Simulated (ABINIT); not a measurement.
Two runs on GaAs (F-43m).

```xyz
2
Lattice="0.0000 2.8269 2.8269 2.8269 0.0000 2.8269 2.8269 2.8269 0.0000" Properties=species:S:1:pos:R:3 pbc="T T T"
Ga    0.0000    0.0000    0.0000
As    1.4134    1.4134    1.4134
```

The cell and positions come from the Crystallography Open Database and are kept as given unless a step says otherwise.

The first (ABINIT, G0W0 on PBE, norm-conserving files, 4×4×4 mesh, 77 bands, screening to 130.6 eV, Godby-Needs plasmon pole) moved the gap on the mesh from 0.51 eV to 1.16 eV.

Q: What gap does the second give (ABINIT, evGW0 on PBE, norm-conserving files, 4×4×4 mesh, 77 bands, screening to 130.6 eV, Godby-Needs plasmon pole, carried to self-consistency)?

1.23 eV, that is +0.07 eV from the first. Updating the levels in G widens the gap a little.

The 4×4×4 mesh is coarse for this cell, which bears on the long-range parts of exchange and screening.

On this mesh the RPA ε∞ passes 90, more than nearly any semiconductor shows; a coarse mesh does this where one point with a narrow direct gap carries much weight. The screening is then too strong, and the G0W0 gap should not be taken as the material's.

Wall times in the study that this comes from, which may hold more runs than are used here (ABINIT, PBE, GaAs, 2 atoms, cutoff 45 Ha), all on 4 MPI ranks of Arm Neoverse V1, shared host:

| run | k-mesh | bands | screening cutoff | frequencies | runs | wall time |
| --- | --- | --- | --- | --- | --- | --- |
| SCF | 6×6×6 | – | – | – | 1 | 25 s |
| states at fixed density | 4×4×4 | 83 | – | – | 1 | 19 s |
| screening | 4×4×4 | 77 | 4.8 Ha | plasmon pole | 1 | 31 s |
| G0W0 self-energy | 4×4×4 | 77 | 4.8 Ha | plasmon pole | 1 | 5.5 s |
| evGW0 self-energy, one cycle | 4×4×4 | 77 | 4.8 Ha | plasmon pole | 4 | 46 to 47 s each |

Each time is that of one step. Some steps read the files of earlier runs, which need not all be listed here.

[Paths, hosts, dates, memory and timing lines, banners, echoed tables and standing remarks are left out of the program output.]

[Logs are printed without paths, hosts, clocks, repeated set-up lines and the standing remarks that a program may print on its own settings, such as how far it seeks lower states.]

[Runs of the session that timed out or met a known fault of the program may be left out.]

[Hosts, paths, dates, database ids (printed as entryN), source tags and the programs' standing remarks are cut or masked in the printed files.]

[G0W0 gaps are taken among the corrected bands and points alone; a level outside them can change the order at an edge.]

[Where the unnamed code stands beside ABINIT at settings called matched, ABINIT's density can come from a denser mesh and the files from another edition; pairs whose starting gaps differed by over 0.03 eV were left out, so agreement reads better than it is.]
